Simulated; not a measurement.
# V_Al (+1) in a 54-atom cell of AlN (F-43m), part 2 of 2

One charge state (+1) of a vacancy in AlN (F-43m), run in a cell of 54 host atoms with 1 Al taken out.

Plane-wave PAW DFT, r2SCAN; relaxation and single points of a defect supercell at fixed charge in a uniform background.

So far: The structure; Relaxation, r2SCAN.

**3. Single point**

Level of this step: plane-wave PAW DFT, r2SCAN; single point of a charged defect supercell on the structure relaxed with r2SCAN; PAW set soft_1.

The relaxed structure is kept and the sampling changed to a 2×2×2 shifted mesh. This run also reports how far each state near the gap is spread, and the spin density at the nuclei.

The sampling is now a 2×2×2 shifted mesh.

Contents of qp1_M2.point/input.yaml:

```yaml
crystal:
  checkpoint: "../qp1_M2.relax.run"
  host: checkpoint
total_charge: 1
basis:
  ecutwfc: 500
  xc_grid: 2
hamiltonian:
  xc: r2scan
  pseudopotentials: { kind: paw, paw: { folder: soft_1 } }
kpoints:
  mp_grid: { grid: [2, 2, 2], shift: [0.5, 0.5, 0.5] }
magnetization:
  spin_polarized: true
  initial_magnetization: 2
  spin_locking: { lock_magnetization: hard }
scf:
  occupations: { method: fermi_dirac, width: 0.01 }
  max_iter: 100
output:
  forces: true
  eigenvalues: true
  charged_corrections:
    epsilon: 4.64
    static_epsilon: 8.51
    defect_position: [0.333333, 0.666667, 0.666667]
  eigenstates: { localisation: true }
  populations: true
  efg: {}
checkpoint:
  read: "../qp1_M2.relax.run"
  write: "../qp1_M2.point.run"
  compress: false
  write_wavefunctions: false
  write_every: 100000
```

On the command line:

```sh
dft run input.yaml --threads 4 --pin off --max-ram 7536MiB --backend cpu --events-out ev --progress --plain --runs-dir out
```

Numbers of over 12 decimals in the logs are rounded to 6 here.

Log:

```text
[...]
crystal.checkpoint: the structure is that of <dir>, a `relax` run, at its step 7: its result, under r2scan at a charge of 1 e; 53 atoms read, 0 with a starting moment; crystal.structure_sha256 for this input is
[...]
Crystal: 53 atoms, lattice volume = 563.102 Å³
Basis set: ecut = 500 eV, 14331 PW (Γ), exchange–correlation on 144×144×144 points (8 copies of the dense FFT grid, shifted against one another)
Bands: 160, of which v1, the nominal top of the filled ones, is band 106 counted from 1 (105 counted from 0)
Symmetry: 1 space group operations
[...]
k-points: 4 of 8 (time reversal used)
[...]
Stability of the state it starts from, as read at its close in the collinear treatment: not read, because the mixer in use, unlike msr1, does not test its closes by its own steps (another_mixer); its run was given moments
Starting moments: Σ|m| = 2 μB on 53 of 53 sites; this step starts from the density that it was given
[...]
SCF iter  11: F=-24525.127667 eV  HF=-24525.127667 eV  |F-HF|=2.84e-8  |Δ(HF+E_count)|=   5.61e-8  Δρ=1.04e-6 (↑9.10e-7 ↓1.04e-6)  dr2=1.90e-8  dr2_τ=1.44e-10  dr2_m=7.82e-10  M=2.000 μB ∫|m|=3.968 μB  ethr=4.72e-11  ⟨swp⟩=3.6  Hψ=3672  notcnv=0
SCF 1 converged in 11 iterations: F = -24525.127667 eV  dr2 = 1.90e-8
[...]
this state was not tested for a lower state beside it, because the mixer in use, unlike msr1, does not test its closes by its own steps (another_mixer; see scf.mixing.algorithm and scf.lower_state_search)
SCF converged after 11 iterations
Magnetization: 2.0000 μB (107.0000 up, 105.0000 down)
Absolute magnetization: 3.9750 μB (∫|ρ↑−ρ↓|, with the PAW one-centre terms)
[...]
Per-site moments (μB) at R_I (Å): [(2.2639830799954854e-5, 0.779117), (0.000662782, 0.776982), (2.3445043715603017e-5, 0.779141), [... 50 left out ...]
Free energy (F): -24525.127667 eV
[...]
Internal energy: -24525.127667 eV  (E = F + TS)
E sigma→0 (E₀):  -24525.127667 eV
Fermi energy:    6.722357 (↑ 7.038756, ↓ 6.717866) eV
[...]
--- Forces (eV/Å), atoms counted from 1 ---
  atom   1  Al     0.05181358     0.03648354     0.04324040
  atom   2  N     -0.03971778    -0.04628438    -0.05637350
  [... 2 atoms left out ...]
  atom   5  Al     0.12838226    -0.05146019    -0.04573755
  [... 7 atoms left out ...]
  atom  13  Al     0.06950569     0.04583686    -0.00804981
  [... 4 atoms left out ...]
  atom  18  N     -0.05208059     0.01343314     0.01523370
  [... 2 atoms left out ...]
  atom  21  Al    -0.04651596    -0.04922128     0.13136638
  [... 1 atom left out ...]
  atom  23  Al     0.06770325     0.04284170     0.06876393
  [... 6 atoms left out ...]
  atom  30  N      0.03475414    -0.07989547     0.03226146
  atom  31  Al     0.04251023     0.06422166     0.01653513
  [... 2 atoms left out ...]
  atom  34  N      0.01414989     0.01416070    -0.05231119
  atom  35  N     -0.07231725    -0.07498390    -0.07198114
  [... 16 atoms left out ...]
  atom  52  Al     0.01715385     0.06739298     0.04141331
  [... 1 atom left out ...]
  max |Σ_I F_I| component: 2.32e-2 eV/Å
--- PAW observables at the nuclei: V_zz in 10²¹ V/m², potentials from the cell's mean, atoms counted from 1 ---
  [... 8 lines on atoms farther from the defect left out ...]
  atom   5  Al V_zz =    +1.166503   η = 0.2598   by run symmetry: allowed
            electrostatic potential = -1230.605509 V   contact ρ = 10108.267241 e/Å³   contact ρ_s (e/Å³): all electrons -0.207367, valence -0.198096
  [... 14 lines on atoms farther from the defect left out ...]
  atom  13  Al V_zz =    +0.985288   η = 0.3987   by run symmetry: allowed
[...]
atom  18  N  V_zz =   +10.566471   η = 0.0040   by run symmetry: allowed
[...]
atom  21  Al V_zz =    +1.168735   η = 0.2633   by run symmetry: allowed
[...]
atom  23  Al V_zz =    +1.212720   η = 0.1887   by run symmetry: allowed
[...]
atom  30  N  V_zz =   +11.458064   η = 0.0011   by run symmetry: allowed
[...]
atom  31  Al V_zz =    +1.095746   η = 0.2657   by run symmetry: allowed
[...]
atom  34  N  V_zz =   +10.566088   η = 0.0038   by run symmetry: allowed
[...]
atom  35  N  V_zz =   +10.553799   η = 0.0031   by run symmetry: allowed
[...]
atom  52  Al V_zz =    +1.094883   η = 0.2680   by run symmetry: allowed
[...]
--- Charged-cell corrections in eV (Makov–Payne, q = +1.000 e, ε = 4.640 of the electrons, 8.510 with the ions) ---
[...]
E_corr1          = +0.542727  (monopole, q²α_M/2εL)
  F Makov-Payne    = n/a  (the rows are of the electrons' constant alone; dft place-levels tells what screens the charge)
[...]
--- Band table (eV; the first three rows and the last of 8) ---
[...]
[... further k-points left out ...]
--- Löwdin populations: 53 sites ---
  site symbol       q [e]    m [muB]
     0     Al      1.8704     0.0001
     1      N      6.0394     0.0009
  [... 2 atoms left out ...]
     4     Al      1.8703    -0.0222
  [... 7 atoms left out ...]
    12     Al      1.8678    -0.0168
  [... 4 atoms left out ...]
    17      N      5.7123     0.8776
  [... 2 atoms left out ...]
    20     Al      1.8703    -0.0222
  [... 1 atom left out ...]
    22     Al      1.8692    -0.0220
  [... 6 atoms left out ...]
    29      N      5.7064    -0.8195
    30     Al      1.8671    -0.0169
  [... 2 atoms left out ...]
    33      N      5.7123     0.8777
    34      N      5.7139     0.8759
  [... 16 atoms left out ...]
    51     Al      1.8672    -0.0169
  [... 1 atom left out ...]
  spilling = 0.007826 (of n_electrons = 212.000000)
```

The job ended after 1.8 min (4 threads of Arm Neoverse V2, shared host; peak memory 2.9 GiB; 6.9 min of CPU time).

Reading the cycles: dr2 is the Hartree energy of the density residual (eV), the measure of convergence; HF is the Harris–Foulkes estimate of the energy, which meets the free energy F at convergence.

Under r2SCAN at a 2×2×2 shifted mesh the largest force component on this structure is 0.13 eV/Å, so it isn't at rest in these settings.

States next to the filling edge at the first k-point, on the run's own zero (eigenstates.tsv). The participation number counts the atoms that a state is spread over, of 53; bands count from 0.

```csv
spin,band,energy (eV),occupation,participation,largest share on,share
down,99,5.937,1.00,26.0,N43,0.08
down,100,6.002,1.00,25.3,N20,0.09
down,101,6.056,1.00,30.2,N49,0.06
down,102,6.070,1.00,27.8,N32,0.06
down,103,6.240,1.00,28.1,N2,0.06
down,104,6.248,1.00,28.3,N43,0.07
down,105,7.348,0.00,7.1,N35,0.21
down,106,8.272,0.00,3.6,N35,0.49
down,107,8.507,0.00,3.6,N18,0.37
down,108,11.594,0.00,47.2,Al36,0.03
down,109,11.684,0.00,46.3,Al9,0.04
up,101,5.933,1.00,26.8,N12,0.08
up,102,5.951,1.00,28.7,N20,0.06
up,103,6.004,1.00,30.8,N24,0.07
up,104,6.046,1.00,28.6,N20,0.06
up,105,6.219,1.00,25.3,N43,0.08
up,106,6.258,1.00,29.4,N2,0.06
up,107,8.006,0.00,2.1,N30,0.68
up,108,11.555,0.00,47.6,Al9,0.03
up,109,11.674,0.00,46.3,Al9,0.04
up,110,11.683,0.00,46.3,Al9,0.04
up,111,11.783,0.00,51.0,N2,0.03
```

Under r2SCAN at the first k-point of a 2×2×2 shifted mesh, the highest filled state is spin up, spread over 29 of 53 atoms, and the lowest empty one, 1.09 eV above it, is spin down, spread over 7 of 53 atoms.

Valence electrons by atom (Löwdin), nearest atoms first, with the excess over far atoms of the same element, which can also hold differences between inequivalent host sites (the log counts sites from 0):

```csv
atom,distance from the centre (Å),electrons,excess
N18,2.15,5.712,-0.319
N34,2.15,5.712,-0.319
N35,2.16,5.714,-0.317
N30,2.17,5.706,-0.325
Al5,3.12,1.870,-0.002
Al23,3.12,1.869,-0.003
Al21,3.12,1.870,-0.002
Al13,3.12,1.868,-0.004
```

The largest moments in the atoms' spheres: N34 0.58, N18 0.58, N35 0.58, N30 -0.53, N32 0.06, N53 0.06 μB.

Isotropic hyperfine couplings from the contact spin densities (Fermi contact term with core polarisation, no dipolar part), the largest:

```csv
atom,isotope,distance from the centre (Å),contact spin density (e/Å³),A (MHz)
N34,14N,2.15,0.791,18.9
N18,14N,2.15,0.791,18.9
N35,14N,2.16,0.784,18.8
Al5,27Al,3.12,-0.207,-17.9
Al21,27Al,3.12,-0.207,-17.9
Al23,27Al,3.12,-0.205,-17.7
Al25,27Al,3.13,0.197,17.0
Al46,27Al,3.13,0.197,17.0
Al29,27Al,3.14,0.195,16.8
N30,14N,2.17,-0.638,-15.3
```

From the caveats of place-levels on the r2SCAN run of this state at a 2×2×2 shifted mesh, each cut to its opening words:

- charge +1 (2 μB): its alignment with the host at atomic sites is doubtful: the mean over the far sites moves by -0.0737 eV from their farther parts to their nearer, more than [...]
- charge +1 (2 μB): flagged: stability check not made

**4. Results**

```json
{
 "charge": "+1",
 "total moment": "2.00 μB, locked in the input",
 "energy gained in the first finished relaxation of this state as set up": "2.82 eV, from the randomly displaced start",
 "largest displacement from the ideal sites": "0.28 Å",
 "atoms nearest to the centre": "N 2.15, N 2.15, N 2.16, N 2.17, Al 3.12, Al 3.12, Al 3.12, Al 3.12, Al 3.12, Al 3.12, Al 3.13, Al 3.13, Al 3.13, Al 3.13 Å",
 "correction by place-levels, image charge and alignment (r2SCAN)": "-0.09 eV",
 "highest filled state at the first k-point": "spin up, spread over 29 of 53 atoms",
 "lowest empty state at the first k-point": "1.09 eV above it, spin down, spread over 7 of 53 atoms",
 "largest moment in an atom's sphere": "0.58 μB on N34; 3 others come within a tenth of that",
 "largest contact hyperfine coupling": "18.9 MHz (14N, N34)"
}
```

**Reading.** At charge +1 the cell relaxes by 2.82 eV from its start (a figure that depends in part on that start) in its first finished relaxation; after the last one (r2SCAN) atoms stand up to 0.28 Å from the ideal sites; at the first k-point the highest filled state is spread over 29 of 53 atoms and the lowest empty one lies 1.09 eV above it. place-levels (r2SCAN) holds charge +1 at 2 μB (lowest) and 0 μB (1.11 eV over the lowest), and puts (+1/0) at 0.49 eV above the valence top, with a gap of 3.92 eV. The energy fell by 2.817 eV from the randomly displaced start; against the sites as typed, N30 ends farthest off, by 0.28 Å, once the mean shift is taken out. Against a neutral run at the same places, place-levels reads the difference in charge as narrow (1.04 Å where it is widest against the cell, wide from 1.31 Å); the carrier so read can be that of either run. Keep in mind: r2SCAN makes the gap too small and tends to spread out bound carriers; force components of up to 0.13 eV/Å remain in a run at the final settings.

[Logs are printed without paths, hosts, clocks, repeated set-up lines and the standing remarks that a program may print on its own settings, such as how far it seeks lower states.]

[Hosts, paths, dates, database ids (printed as entryN), source tags and the programs' standing remarks are cut or masked in the printed files.]

[A defect's name tells the site on which it was built; relaxed atoms can leave that site.]

[For some hosts the program warned that the k-mesh of the response run may be too coarse for force constants and the static dielectric constant; such warnings are not shown here.]
